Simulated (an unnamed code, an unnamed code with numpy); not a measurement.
# InP: Seebeck coefficient, 300 K against p-type doping, fitted and tested on a withheld row

The database entry behind the starting cell differs from later determinations by our own check (0.1 to 0.3 % short, probably kX units), so it need not match the best structure at ambient conditions.

System: InP, 1 In and 1 P in the cell, space group F-43m. Cell as run: a = 4.120, b = 4.120, c = 4.120 Å, angles 60.0, 60.0, 60.0°, 2 atoms. From the study “Carriers in InP”.

Method: DFT LDA, scalar-relativistic, plane waves, PAW (unnamed code). Settings shared by all rows: cutoff 420 eV. The valence top is 3-fold degenerate, so holes have several branches whose masses depend on direction. Spin–orbit coupling, left out here, would split a branch off, which lowers the hole density of states and the p-type Seebeck coefficient. At 300 K and 1e18 cm⁻³ the holes give a Lorenz number of 2.26e-8 V²/K², against 1.86e-8 for one parabolic band: non-parabolic or further bands raise it, and so does an edge that the interpolation resolves poorly, so the value is rough. Semilocal functionals usually give gaps that are too small, and light masses that are too light along with them. Spin–orbit coupling is left out, which can shift and split bands of the heavier elements.

Boltzmann transport in rigid bands with a constant relaxation time, without phonon drag. Mean of the diagonal.

Results; the value marked ? is withheld:

| p-type doping (cm⁻³) | Seebeck coefficient, 300 K (μV/K) |
| --- | --- |
| 1.000e17 | 740.8 |
| 1.000e18 | ? |
| 3.000e18 | 448.5 |
| 1.000e19 | 346.9 |
| 3.000e19 | 258.6 |
| 1.000e20 | 173.9 |
| 3.000e20 | 101.7 |
| 1.000e21 | 41.0 |

What Seebeck coefficient, 300 K should the row at p-type doping = 1.000e18 cm⁻³ hold? Fit a suitable law to the other rows.

**Law.** For a non-degenerate semiconductor the Seebeck coefficient moves by (k/e) ln 10 = 198 μV/K for each decade of carriers, a straight line in log10 n. Only rows with |S| over 200 μV/K (a picked bound, near the onset of degeneracy) and past any maximum of |S| are used. In symbols, S = c0 + c1 log10 n, with Seebeck coefficient, 300 K in μV/K.

**Fit.** Least squares on 4 rows: the means are 18.4885 for log10 n and 448.7 for the value; the sums about the means are Sxx = 3.45453 and Sxy = -674.773. So c1 = Sxy/Sxx = -195.33 and c0 = 448.7 − c1 × 18.4885 = 4060.06.

```
p-type doping (cm⁻³)  log10 n  computed     fit  computed − fit
            1.000e17       17     740.8  739.45            1.35
            3.000e18   18.477     448.5  450.95           -2.45
            1.000e19       19     346.9  348.79           -1.89
            3.000e19   19.477     258.6  255.62            2.98
```

The slope is -195 μV/K a decade, 98 % of the non-degenerate 198.

**Prediction.** At p-type doping = 1.000e18 cm⁻³, log10 n = 18, so the law predicts 544.12 μV/K. The computed value is 542.6 μV/K, 1.52 below the prediction (0.3 % of it). The row lies between fitted rows, so this is an interpolation. The miss is smaller than the rms residual of the fit, 2.25.

Measured cost of this study's runs, whether or not they are used above (unnamed code, LDA, InP, 2 atoms, cutoff 420 eV), all on 1 × NVIDIA GB200 with 16 threads of Arm Neoverse V2, shared host:

| run | k-mesh | dense mesh | runs | wall time |
| --- | --- | --- | --- | --- |
| SCF | 6×6×6 | – | 1 | 1.7 s |
| cell relaxation | 10×10×10 | – | 2 | 2.7 to 3.4 s each |
| SCF, dense-mesh levels and bands, from a saved state | 10×10×10 | 14×14×14 | 1 | 3 s |
| SCF and states at listed k-points, from a saved state | 10×10×10 | – | 1 | 2.6 s |

[Launcher and loader lines and one remark on files are left out of these logs.]

[Logs are printed without paths, hosts, clocks, repeated set-up lines and the standing remarks that a program may print on its own settings, such as how far it seeks lower states.]

[Hosts, paths, dates, database ids (printed as entryN), source tags and the programs' standing remarks are cut or masked in the printed files.]
